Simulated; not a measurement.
## Formation energy and levels of the vacancy V_S in Rb2Ni3S4 (Fmmm)

Charge states of V_S in Rb2Ni3S4 (Fmmm), set against the band edges. Model: a cell of 36 host atoms with 1 S taken out.

Method: place-levels on PBEsol runs: charge-transition levels and formation energies with image-charge correction and potential alignment at the atomic sites.

This is a report of a sequence of runs, with most program output left out.

## (1) Set-up

The cell holds 35 atoms: 8 Rb, 12 Ni and 15 S. Its edges and angles: a = 11.438 Å, b = 11.438 Å, c = 7.399 Å, α = 101.5°, β = 101.5°, γ = 118.9°. It derives from Rb2Ni3S4 (space group Fmmm). Nearest the centre at fractional (0.468, 0.636, 0.209): Ni29 at 2.18 Å, Ni13 at 2.19 Å, Ni31 at 2.19 Å, S17 at 2.84 Å, S23 at 3.30 Å, S6 at 3.33 Å, S32 at 3.33 Å, Rb11 at 3.36 Å.

The host's dielectric constants go in as inputs: (8.51, 8.48, 4.74) for the electrons alone, (11.03, 10.99, 8.53) with the ions, computed on the host (DFPT, PBEsol).

The cell's shortest repeat is 7.4 Å.

## (2) What was run first

A transition level is the Fermi level at which two charge states cost the same, so each charge needs its own total energy, at its own relaxed structure.

The atoms start from small random displacements. Forces are taken at one point at (¼, ¼, ¼). The cell holds 1 electron more than the neutral one, with a uniform background that keeps it neutral on the whole. The electron count is odd, so at least one spin is unpaired; this run locks the moment at 1 μB.

One state's input; the others differ in charge, spin, start and seed, and in occupations where the table says so.

qm1_M1.relax/input.yaml reads:

```yaml
crystal:
  lattice:
    - [5.80957723, 9.85277323, 0.0]
    - [5.80957723, -9.85277323, 0.0]
    - [-2.90478861, 0.0, -6.80468821]
  atoms:
    - { symbol: Rb, position: [0.17047469, 0.17047469, 0.68189876] }
    - { symbol: Rb, position: [0.32952531, 0.32952531, 0.31810124] }
    - { symbol: Ni, position: [0.0, 0.0, 0.0] }
    - { symbol: Ni, position: [0.25, 0.0, 0.0] }
    - { symbol: Ni, position: [0.0, 0.25, 0.0] }
    - { symbol: S, position: [0.13603327, 0.46833274, 0.20873202] }
    - { symbol: S, position: [0.03166726, 0.36396673, 0.79126798] }
    - { symbol: S, position: [0.46833274, 0.13603327, 0.20873202] }
    - { symbol: S, position: [0.36396673, 0.03166726, 0.79126798] }
    - { symbol: Rb, position: [0.17047469, 0.67047469, 0.68189876] }
    - { symbol: Rb, position: [0.32952531, 0.82952531, 0.31810124] }
    - { symbol: Ni, position: [0.0, 0.5, 0.0] }
    - { symbol: Ni, position: [0.25, 0.5, 0.0] }
    - { symbol: Ni, position: [0.0, 0.75, 0.0] }
    - { symbol: S, position: [0.13603327, 0.96833274, 0.20873202] }
    - { symbol: S, position: [0.03166726, 0.86396673, 0.79126798] }
    - { symbol: S, position: [0.36396673, 0.53166726, 0.79126798] }
    - { symbol: Rb, position: [0.67047469, 0.17047469, 0.68189876] }
    - { symbol: Rb, position: [0.82952531, 0.32952531, 0.31810124] }
    - { symbol: Ni, position: [0.5, 0.0, 0.0] }
    - { symbol: Ni, position: [0.75, 0.0, 0.0] }
    - { symbol: Ni, position: [0.5, 0.25, 0.0] }
    - { symbol: S, position: [0.63603327, 0.46833274, 0.20873202] }
    - { symbol: S, position: [0.53166726, 0.36396673, 0.79126798] }
    - { symbol: S, position: [0.96833274, 0.13603327, 0.20873202] }
    - { symbol: S, position: [0.86396673, 0.03166726, 0.79126798] }
    - { symbol: Rb, position: [0.67047469, 0.67047469, 0.68189876] }
    - { symbol: Rb, position: [0.82952531, 0.82952531, 0.31810124] }
    - { symbol: Ni, position: [0.5, 0.5, 0.0] }
    - { symbol: Ni, position: [0.75, 0.5, 0.0] }
    - { symbol: Ni, position: [0.5, 0.75, 0.0] }
    - { symbol: S, position: [0.63603327, 0.96833274, 0.20873202] }
    - { symbol: S, position: [0.53166726, 0.86396673, 0.79126798] }
    - { symbol: S, position: [0.96833274, 0.63603327, 0.20873202] }
    - { symbol: S, position: [0.86396673, 0.53166726, 0.79126798] }
  host:
    repeats: [2, 2, 1]
    atoms:
      - { symbol: Rb, position: [0.34094938, 0.34094938, 0.68189876] }
      - { symbol: Rb, position: [0.65905062, 0.65905062, 0.31810124] }
      # ... 7 more atoms of the perfect host
total_charge: -1
basis:
  ecutwfc: 420
  xc_grid: 2
hamiltonian:
  xc: pbesol
kpoints:
  mp_grid: { grid: [1, 1, 1], shift: [0.25, 0.25, 0.25] }
magnetization:
  spin_polarized: true
  initial_magnetization: 1
  spin_locking: { lock_magnetization: hard }
scf:
  occupations: { method: fixed }
  max_iter: 60
output:
  forces: true
  charged_corrections:
    epsilon: [8.51, 8.48, 4.74]
    static_epsilon: [11.03, 10.99, 8.53]
    defect_position: [0.468214, 0.635822, 0.208071]
relax:
  f_tol: 0.01
  max_steps: 80
  random_displacement: { seed: 4620 }
checkpoint:
  write: "../qm1_M1.relax.run"
  compress: false
  write_wavefunctions: true
  write_every: 100000
```

The run is started by

```sh
$ dft run input.yaml --threads 4 --pin off --max-ram 6594MiB --backend cpu --events-out ev --progress --plain --runs-dir out
```

Defect states can disperse in a cell of this size, so the energy is taken again at a 2×2×2 shifted mesh, on the relaxed structure.

The run of this state that the levels use, under PBEsol:

qm1_M1.point/input.yaml reads:

```yaml
crystal:
  checkpoint: "../qm1_M1.relax.run"
  host: checkpoint
total_charge: -1
basis:
  ecutwfc: 420
  xc_grid: 2
hamiltonian:
  xc: pbesol
kpoints:
  mp_grid: { grid: [2, 2, 2], shift: [0.5, 0.5, 0.5] }
magnetization:
  spin_polarized: true
  initial_magnetization: 1
  spin_locking: { lock_magnetization: hard }
scf:
  occupations: { method: fermi_dirac, width: 0.01 }
  max_iter: 60
output:
  forces: true
  eigenvalues: true
  charged_corrections:
    epsilon: [8.51, 8.48, 4.74]
    static_epsilon: [11.03, 10.99, 8.53]
    defect_position: [0.468214, 0.635822, 0.208071]
  eigenstates: { localisation: true }
  populations: true
  efg: {}
checkpoint:
  read: "../qm1_M1.relax.run"
  write: "../qm1_M1.point.run"
  compress: false
  write_wavefunctions: false
  write_every: 100000
```

Relaxations under PBEsol at one point at (¼, ¼, ¼); times on 4 threads of Arm Neoverse V2, shared host:

```
charge  moment (μB)  occupations    outcome  steps  largest displacement against the far atoms (Å)     time
    −1            1        fixed  converged      7                                            0.23  3.6 min
     0            0        fixed  converged      6                                            0.20     67 s
    +1            1        fixed  converged      6                                            0.19  3.7 min
    +2            0        fixed  converged      7                                            0.18     96 s
```

Single points under PBEsol at a 2×2×2 shifted mesh; times on 4 threads of Arm Neoverse V2, shared host:

```
charge  moment (μB)  occupations    outcome     time
    −1            1  fermi-dirac  converged  2.8 min
     0            0  fermi-dirac  converged     63 s
    +1            1  fermi-dirac  converged  3.3 min
    +2            0  fermi-dirac  converged     51 s
```

Distances (Å) from the ideal centre to the nearest atoms after relaxation with PBEsol:

```
charge  moment (μB)       1.       2.       3.      4.      5.      6.
    −1            1  Ni 2.16  Ni 2.31  Ni 2.31  S 2.89  S 3.13  S 3.15
     0            0  Ni 2.20  Ni 2.25  Ni 2.26  S 2.90  S 3.12  S 3.14
    +1            1  Ni 2.21  Ni 2.25  Ni 2.26  S 2.86  S 3.13  S 3.17
    +2            0  Ni 2.21  Ni 2.25  Ni 2.25  S 2.83  S 3.14  S 3.19
```

## (3) place-levels, PBEsol

A charged cell interacts with its images and the background, and its potential has another zero than the host's. place-levels removes the first by a point-charge model, screened by the static dielectric constant since the ions have relaxed around the charge, and the second by comparing potentials at atoms far from the defect.

The host is a run of the defect-free crystal in the same cutoffs, grids and k-points, so that basis and sampling errors cancel in part in the differences. The host is run in a cell of 9 atoms on a matching mesh. Its band edges are searched through the zone by a band path, so the gap is smaller than, or equal to, that on the mesh. Chemical potentials are energies per atom of S (S12 rings, Pnnm, not the stable S8 form), run with the same functional and cutoff.

levels.point.yaml reads:

```yaml
host:
  run: host.point.run
states: [qm1_M1.point.run, q0.point.run, qp1_M1.point.run, qp2.point.run]
geometry_from:
  qm1_M1.point.run: qm1_M1.relax.run
  q0.point.run: q0.relax.run
  qp1_M1.point.run: qp1_M1.relax.run
  qp2.point.run: qp2.relax.run
  host.point.run: host.relax.run
chemical_potentials:
  S:
    energy: -884.879081
    dataset: "<sha256 of the dataset>"
```

The run is started by

```sh
$ dft place-levels levels.point.yaml -- --threads 4 --pin off --max-ram 6594MiB
```

Run time: 0.2 s. Hardware: 4 threads of Arm Neoverse V2, shared host.

Under PBEsol the gap is 0.71 eV, (+2/+1) 0.00 (with band filling), (+1/0) 0.00 (with band filling), (0/−1) 0.74 (outside the gap) (with band filling) eV.

Levels between the charges placed, in eV above the valence top:

```
        gap (eV)  (+2/+1)  (+1/0)  (0/−1)
PBEsol      0.71     0.00    0.00    0.74
```

Corrections by state:

```
charge  moment (μB)  image terms and alignment (eV)  band filling (eV)                                 ε used  over the lowest of its charge, as the program ranks them, band filling apart (eV)
    +2          0.0                          -0.319             -0.393  principal values (8.53, 10.99, 11.03)                                                                              0.000
    +1          1.0                          -0.212             -0.076  principal values (8.53, 10.99, 11.03)                                                                              0.000
     0          0.0                           0.000                  -                                      -                                                                              0.000
    −1          1.0                           0.377             -0.118  principal values (8.53, 10.99, 11.03)                                                                              0.000
```

From the program's caveats on the states, each cut to its opening words:

- charge +2, +1 (1 μB), −1 (1 μB): how wide its charge is, is not read beside other atoms or cores, and a band state would take no correction
- charge +2: a band-filling correction moves a carrier to the host's band edge, which changes its energy by -0.393 eV
- charge +2: the host's ions (past the first shell or, of a walk that freed a part, those that it held) aren't shown at rest: they stand up to 0.170 Å off their sites, 2.13 [...]
- charge +2: its displacements don't fall off away from the defect: farther atoms stand 0.047 Å off the host's places
- charge +1 (1 μB): a band-filling correction moves a carrier to the host's band edge, which changes its energy by -0.076 eV
- charge +1 (1 μB): its displacements don't fall off away from the defect: farther atoms stand 0.041 Å off the host's places
- charge 0: its displacements don't fall off away from the defect: farther atoms stand 0.046 Å off the host's places
- charge −1 (1 μB): a band-filling correction moves a carrier to the host's band edge, which changes its energy by -0.118 eV
- charge −1 (1 μB): its displacements don't fall off away from the defect: farther atoms stand 0.049 Å off the host's places

Formation energies (eV), elemental references (Δμ(S) = 0.00 eV):

```
charge  Fermi level at the valence top  at the conduction bottom
    +2                            2.22                      3.65
    +1                            2.22                      2.94
     0                            2.22                      2.22
    −1                            2.97                      2.25
```

## (4) Effect of the sampling

The relaxations' own energies give the levels at their sampling, for comparison.

levels.relax_mesh.yaml reads:

```yaml
host:
  run: host.relax.run
states: [qm1_M1.relax.run, q0.relax.run, qp1_M1.relax.run, qp2.relax.run]
chemical_potentials:
  S:
    energy: -884.879081
    dataset: "<sha256 of the dataset>"
```

The run is started by

```sh
$ dft place-levels levels.relax_mesh.yaml -- --threads 4 --pin off --max-ram 6594MiB
```

The job ended after 0.1 s (4 threads).

Levels between neighbouring charges, in eV above the valence top:

```
                        gap (eV)  (+2/+1)  (+1/0)  (0/−1)
one point at (¼, ¼, ¼)      0.72     0.00    0.00    0.74
  a 2×2×2 shifted mesh      0.71     0.00    0.00    0.74
```

Going from one point at (¼, ¼, ¼) to a 2×2×2 shifted mesh moves formation energies against the elements by up to 0.01 eV; band-filling terms, which differ between samplings, are in these energies.

## (5) place-levels, r2SCAN

r2SCAN on the same structure is run to see how far the result rests on the functional, though not on the errors that semilocal functionals share; the sampling changes too, to one point at (¼, ¼, ¼), so differences hold both changes.

qm1_M1.r2scan/input.yaml reads:

```yaml
crystal:
  checkpoint: "../qm1_M1.relax.run"
  host: checkpoint
total_charge: -1
basis:
  ecutwfc: 500
  xc_grid: 2
hamiltonian:
  xc: r2scan
kpoints:
  mp_grid: { grid: [1, 1, 1], shift: [0.25, 0.25, 0.25] }
magnetization:
  spin_polarized: true
  initial_magnetization: 1
  spin_locking: { lock_magnetization: hard }
scf:
  occupations: { method: fermi_dirac, width: 0.01 }
  max_iter: 60
output:
  forces: true
  eigenvalues: true
  charged_corrections:
    epsilon: [8.51, 8.48, 4.74]
    static_epsilon: [11.03, 10.99, 8.53]
    defect_position: [0.468214, 0.635822, 0.208071]
checkpoint:
  write: "../qm1_M1.r2scan.run"
  compress: false
  write_wavefunctions: false
  write_every: 100000
```

It took 2.1 min on 4 threads; peak memory 2.9 GiB.

levels.r2scan.yaml reads:

```yaml
host:
  run: host.r2scan.run
states: [qm1_M1.r2scan.run, q0.r2scan.run, qp1_M1.r2scan.run, qp2.r2scan.run]
geometry_from:
  qm1_M1.r2scan.run: qm1_M1.relax.run
  q0.r2scan.run: q0.relax.run
  qp1_M1.r2scan.run: qp1_M1.relax.run
  qp2.r2scan.run: qp2.relax.run
  host.r2scan.run: host.relax.run
```

The run is started by

```sh
$ dft place-levels levels.r2scan.yaml -- --threads 4 --pin off --max-ram 6594MiB
```

It took 0.19 s on 4 threads.

Under r2SCAN the gap is 1.05 eV, (+2/+1) 0.00 (with band filling), (+1/0) -0.03 (outside the gap) (with band filling), (0/−1) 1.00 eV.

## (6) Side by side

Levels between neighbouring charges, in eV above each run's own valence top:

```
                                        gap (eV)  (+2/+1)  (+1/0)  (0/−1)  CPU time a state at this stage (restarts are quicker than cold starts)
            PBEsol, 2×2×2 shifted mesh      0.71     0.00    0.00    0.74                                                                 7.7 min
r2SCAN on PBEsol structures, (¼, ¼, ¼)      1.05     0.00   -0.03    1.00                                                                 4.6 min
```

## (7) What came out

- gap of the host: 0.71 eV (PBEsol)
- level (plus 2/plus 1): 0.00 eV above the valence top (-0.32 eV above the valence top without the band-filling term)
- level (plus 1/0): 0.00 eV above the valence top (-0.08 eV above the valence top without the band-filling term)
- level (0/minus 1): 0.74 eV above the valence top, past the conduction bottom (0.86 eV above the valence top without the band-filling term)
- lowest of the charges placed, just above the valence top (0.02 eV): 0
- lowest of the charges placed, just below the conduction bottom (0.02 eV): 0
- lowest formation energy at mid-gap of the charges run, elemental references: 2.22 eV

What this shows: Of the charges placed (−1, 0, +1 and +2), 0 is the lowest from 0.02 eV above the valence top to 0.02 eV below the conduction bottom, a gap of 0.71 eV. States placed: +2 at 0 μB; +1 at 1 μB; 0 at 0 μB; −1 at 1 μB. Other spin states or structures, where not listed, weren't placed. The program finds carriers beyond a band edge of the host and adds a band-filling term at charge −1 (-0.12 eV), +1 (-0.08 eV) and +2 (-0.39 eV); steps to such a charge show no bound level, and a defect level inside a band would be read the same way. Going from one point at (¼, ¼, ¼) to a 2×2×2 shifted mesh moves formation energies against the elements by up to 0.01 eV; band-filling terms, which differ between samplings, are in these energies. Keep in mind: the images are only 7.4 Å apart; PBEsol makes the gap too small and tends to spread out bound carriers.

[Logs are printed without paths, hosts, clocks, repeated set-up lines and the standing remarks that a program may print on its own settings, such as how far it seeks lower states.]

[Hosts, paths, dates, database ids (printed as entryN), source tags and the programs' standing remarks are cut or masked in the printed files.]

[Where a table of states has a column of steps, it counts the stored structures, which are thinned; the runs took as many ionic steps or more.]

[A defect's name tells the site on which it was built; relaxed atoms can leave that site.]

[For some hosts the program warned that the k-mesh of the response run may be too coarse for force constants and the static dielectric constant; such warnings are not shown here.]
